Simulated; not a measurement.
# Levels of theory for the phonons of MgB2 (P6/mmm), part 2 of 2

Wanted: the same phonon run on MgB2 (P6/mmm) at several levels of theory.

DFT PBEsol, scalar-relativistic, plane waves, PAW (the session's first sound run).

So far, highest optical mode at the zone centre (no LO-TO term) (cm⁻¹): step 4 (phonons at this level, cutoff 420 eV, level PBEsol, PAW) 692; step 6 (LDA, PAW, cell volume -3.0 %) 709; step 8 (PBE, PAW, cell volume +1.5 %) 686.

## (10) Phonons at this level, cutoff 420 eV, level PBE+D3(BJ), PAW

input.yaml reads:

```yaml
crystal:
  lattice:
    - [3.0461779375, 0.0, 0.0]
    - [-1.5230889688, 2.6380674783, 0.0]
    - [0.0, 0.0, 3.4734092325]
  atoms:
    - { symbol: Mg, position: [0.0, 0.0, 0.0] }
    - { symbol: B, position: [0.3333333333, 0.6666666667, 0.5] }
    - { symbol: B, position: [0.6666666667, 0.3333333333, 0.5] }
kpoints:
  mp_grid: { grid: [15, 15, 12] }
hamiltonian:
  xc: pbe
  dispersion: d3bj
scf:
  occupations: { method: methfessel_paxton, width: 0.2 }
output:
  eigenvalues: true
phonons:
  method: dfpt
```

Run with:

```
> dft run input.yaml --threads 4 --pin off --max-ram 16384MiB --backend cpu --events-out ev --progress --plain --runs-dir out
```

Elapsed: 16 s, on 4 threads of Arm Neoverse V1, shared host; peak memory 0.7 GiB; 59 s of CPU time.

Patterns of degenerate modes are one choice out of their space. The modes at Γ (shares of kinetic energy by element, %):

```
mode  frequency (cm⁻¹)  symmetry  Mg %  B %
   1               0.0  acoustic    53   47
   2               0.0  acoustic    53   47
   3               0.0  acoustic    53   47
   4             350.4       E1u    47   53
   5             350.4       E1u    47   53
   6             426.2       A2u    47   53
   7             599.6       E2g     0  100
   8             599.6       E2g     0  100
   9             701.2       B1g     0  100
```

The highest optical mode at the zone centre (no LO-TO term) is 701.2 cm⁻¹, +9.5 cm⁻¹ against the base run, at a volume -1.9 % from the base. Acoustic zeros apart, the lowest mode solved is real, 350 cm⁻¹.

## (11) Relaxation at the next level, cutoff 500 eV, level r2SCAN, PAW

The meta-GGA r2SCAN uses the kinetic energy density and often gives cells nearer experiment than a GGA. The cell is relaxed at this level first, starting from the base cell; the level goes from PBEsol, PAW to r2SCAN, PAW, with a cutoff of 500 eV.

This step: DFT r2SCAN, scalar-relativistic, plane waves, PAW.

input.yaml reads:

```yaml
crystal:
  lattice:
    - [3.0621348702, 0.0, 0.0]
    - [-1.5310674351, 2.6518865874, 0.0]
    - [0.0, 0.0, 3.5030699025]
  atoms:
    - { symbol: Mg, position: [0.0, 0.0, 0.0] }
    - { symbol: B, position: [0.3333333333, 0.6666666667, 0.5] }
    - { symbol: B, position: [0.6666666667, 0.3333333333, 0.5] }
kpoints:
  mp_grid: { grid: [15, 15, 12] }
hamiltonian:
  xc: r2scan
scf:
  occupations: { method: methfessel_paxton, width: 0.2 }
output:
  forces: true
  stress: true
  eigenvalues: true
relax:
  adjacent_minimum: "off"
  f_tol: 0.001
  max_steps: 60
  cell: { stress_tol: 0.01 }
```

Elapsed: 10 s, on 4 threads; peak memory 0.45 GiB.

Relaxation path:

```
step  energy less that of the first step (eV)  largest force component (eV/Å)  pressure (GPa)  volume (Å³)
   1                                   0.0000                          0.0000            1.01        28.45
   2                                  -0.0006                          0.0000            0.33        28.59
   3                                  -0.0007                          0.0000           -0.04        28.66
   4                                  -0.0007                          0.0000            0.00        28.65
  5*                                  -0.0007                          0.0000            0.00        28.65
```

Relaxation steps marked * repeat the geometry before them on a plane-wave basis chosen anew for their cell, so energy and pressure can jump there.

Forces are held to the 24 operations that the run works with; a distortion that breaks them can't arise in this run.

```
conventional cell, symmetrised  before  after  change
                         a (Å)   3.062  3.066  +0.1 %
                         b (Å)   3.062  3.066  +0.1 %
                         c (Å)   3.503  3.519  +0.5 %
              volume (Å³/atom)    9.48   9.55  +0.7 %
```

Final coordinates:

```cif
data_structure
_symmetry_space_group_name_H-M 'P 1'
_symmetry_Int_Tables_number 1
_cell_length_a 3.0662
_cell_length_b 3.0662
_cell_length_c 3.5189
_cell_angle_alpha 90.000
_cell_angle_beta 90.000
_cell_angle_gamma 120.000
_cell_volume 28.65
loop_
_atom_site_label
_atom_site_type_symbol
_atom_site_fract_x
_atom_site_fract_y
_atom_site_fract_z
_atom_site_occupancy
Mg1 Mg 0.00000 0.00000 0.00000 1
B2 B 0.33333 0.66667 0.50000 1
B3 B 0.66667 0.33333 0.50000 1
```

The volume is 9.55 Å³/atom, +0.7 % against the base level.

## (12) Phonons at this level, cutoff 500 eV, level r2SCAN, PAW

input.yaml, the sections that differ from step 11:

```yaml
crystal:
  lattice:
    - [3.066212183, 0.0, 0.0]
    - [-1.5331060915, 2.6554176439, 0.0]
    - [0.0, 0.0, 3.5188931024]
  atoms:
    - { symbol: Mg, position: [0.0, 0.0, 0.0] }
    - { symbol: B, position: [0.3333333333, 0.6666666667, 0.5] }
    - { symbol: B, position: [0.6666666667, 0.3333333333, 0.5] }
output:
  eigenvalues: true
phonons:
  method: dfpt
# kpoints, hamiltonian, scf: as in step 11
# relax: removed
```

Elapsed: 90 s, on 4 threads; peak memory 1.4 GiB.

The highest optical mode at the zone centre (no LO-TO term) is 707.8 cm⁻¹, +16.1 cm⁻¹ against the base run, at a volume +0.7 % from the base. Acoustic zeros apart, the lowest mode solved is real, 340 cm⁻¹.

## (13) The series together

Times are for 4 threads of Arm Neoverse V1, shared host. The series side by side:

```
no.            level  highest optical mode at the zone centre (no LO-TO term) (cm⁻¹)  volume per atom (Å³)  lowest optical zone-centre mode (cm⁻¹)  time  memory (GiB)
  1      PBEsol, PAW                                                           691.8                 9.482                                   339.1  15 s          0.71
  2         LDA, PAW                                                           708.6                 9.195                                   346.8  15 s          0.69
  3         PBE, PAW                                                           686.2                 9.627                                   329.7  15 s          0.71
  4  PBE+D3(BJ), PAW                                                           701.2                 9.304                                   350.4  16 s          0.70
  5      r2SCAN, PAW                                                           707.8                 9.550                                   340.0  90 s           1.4
```

## (14) The ladder

All rungs together, with their cost.

Cost is the CPU time of the rung's last relaxation and its phonon run. Ladder, by row:

```
          level  volume (Å³/atom)  gap on mesh (eV)  highest optical mode at Γ (cm⁻¹)  lowest solved mode, acoustic zeros apart (cm⁻¹)  highest frequency (cm⁻¹)  zero-point energy (eV/cell)  mean ε∞  core-minutes
    PBEsol, PAW             9.482                 0                             691.8                                            339.1                         –                            –        –           1.1
       LDA, PAW             9.195                 0                             708.6                                            346.8                         –                            –        –           1.4
       PBE, PAW             9.627                 0                             686.2                                            329.7                         –                            –        –           1.5
PBE+D3(BJ), PAW             9.304                 0                             701.2                                            350.4                         –                            –        –           1.5
    r2SCAN, PAW              9.55                 0                             707.8                                              340                         –                            –        –           6.5
```

## (15) What came out

| Quantity | Value |
| --- | --- |
| highest optical mode at the zone centre (no LO-TO term), PBEsol, PAW | 692 cm⁻¹ |
| highest optical mode at the zone centre (no LO-TO term), LDA, PAW | 709 cm⁻¹ |
| highest optical mode at the zone centre (no LO-TO term), PBE, PAW | 686 cm⁻¹ |
| highest optical mode at the zone centre (no LO-TO term), PBE+D3(BJ), PAW | 701 cm⁻¹ |
| highest optical mode at the zone centre (no LO-TO term), r2SCAN, PAW | 708 cm⁻¹ |

In words: By the CPU time of the phonon run, the cheapest rung within 2 % of the dearest one (r2SCAN, PAW, 708 cm⁻¹) in this frequency is LDA, PAW (709 cm⁻¹). Cost alone does not say which rung is right; that takes a measurement or a higher method. Across the rungs the highest optical mode at the zone centre (no LO-TO term) spans 686 cm⁻¹ (PBE, PAW) to 709 cm⁻¹ (LDA, PAW), a spread of 3.2 % of the base value, while the cell spans 9.20 (LDA, PAW) to 9.63 Å³/atom (PBE, PAW). The phonon runs cost from 56 s (LDA, PAW) to 5.9 min (r2SCAN, PAW) of CPU time. The lowest optical mode at Γ spans 330 cm⁻¹ (PBE, PAW) to 350 cm⁻¹ (PBE+D3(BJ), PAW). With no gap, or one that is small against the smearing, the frequencies hang on the k mesh and the smearing, most of all near Kohn anomalies. In the phonons the program treats the change of the C6 weights of the dispersion term with coordination only in part. These are harmonic frequencies at zero temperature: anharmonic shifts, linewidths and thermal expansion are left out.

Comparison with the measured values:

```
                               quantity  measured   PBEsol, PAW      LDA, PAW      PBE, PAW  PBE+D3(BJ), PAW   r2SCAN, PAW
Raman mode, E2g in-plane boron … (cm⁻¹)       605  590 (-2.5 %)  596 (-1.5 %)  569 (-5.9 %)     600 (-0.9 %)  573 (-5.2 %)
```

Measured values from arxiv:cond-mat/0106356 (2001).

**Verdict.** For the Raman mode, of the levels listed nearest comes PBE+D3(BJ), PAW (-0.9 %, good agreement) and farthest PBE, PAW (-5.9 %, fair agreement). The grades are ours: good and fair within 3 and 7 % for the Raman mode. For Raman mode the calculation has a static lattice, without zero-point motion or thermal expansion.

[Logs are printed without paths, hosts, clocks, repeated set-up lines and the standing remarks that a program may print on its own settings, such as how far it seeks lower states.]

[Hosts, paths, dates, database ids (printed as entryN), source tags and the programs' standing remarks are cut or masked in the printed files.]
